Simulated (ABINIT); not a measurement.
An input for ABINIT 10.8.3 (KIO3 (R3)):

```
acell 3*1.0 Angstrom
rprim 
  3.155098949409 1.821597227778 2.678999402088
  -3.155098949409 1.821597227778 2.678999402088
  0.000000000000 -3.643194455506 2.678999402123
ntypat 3
znucl 19 53 8
natom 5
typat 1 2 3 3 3
xred 
  0.505789000000 0.505789000000 0.505789000000
  0.004742000000 0.004742000000 0.004742000000
  0.599984000000 0.035378000000 0.057337000000
  0.035378000000 0.057337000000 0.599984000000
  0.057337000000 0.599984000000 0.035378000000
pp_dirpath "pseudos"
pseudos "K.upf, I.upf, O.upf"
ecut 36
ngkpt 4 4 4
nshiftk 1
shiftk 0 0 0
kptopt 1
chksymbreak 0
nband 23
occopt 1
tolvrs 1e-10
nstep 60
prtwf 0
optforces 0
optstress 0
indata_prefix "in"
outdata_prefix "out"
tmpdata_prefix "tmp"
```

```sh
OMP_NUM_THREADS=1 mpirun -n 4 abinit run.abi > log
```

**Question.** How long will it take on 4 MPI ranks of Arm Neoverse V1, shared host, and how much memory?

It took 30 s; on shared hardware allow 15 s to 60 s. Peak host memory was 0.36 GiB.

[Paths, hosts, dates, memory and timing lines, banners, echoed tables and standing remarks are left out of the program output.]

[Logs are printed without paths, hosts, clocks, repeated set-up lines and the standing remarks that a program may print on its own settings, such as how far it seeks lower states.]

[Runs of the session that timed out or met a known fault of the program may be left out.]

[Hosts, paths, dates, database ids (printed as entryN), source tags and the programs' standing remarks are cut or masked in the printed files.]

[G0W0 gaps are taken among the corrected bands and points alone; a level outside them can change the order at an edge.]

[Where the unnamed code stands beside ABINIT at settings called matched, ABINIT's density can come from a denser mesh and the files from another edition; pairs whose starting gaps differed by over 0.03 eV were left out, so agreement reads better than it is.]
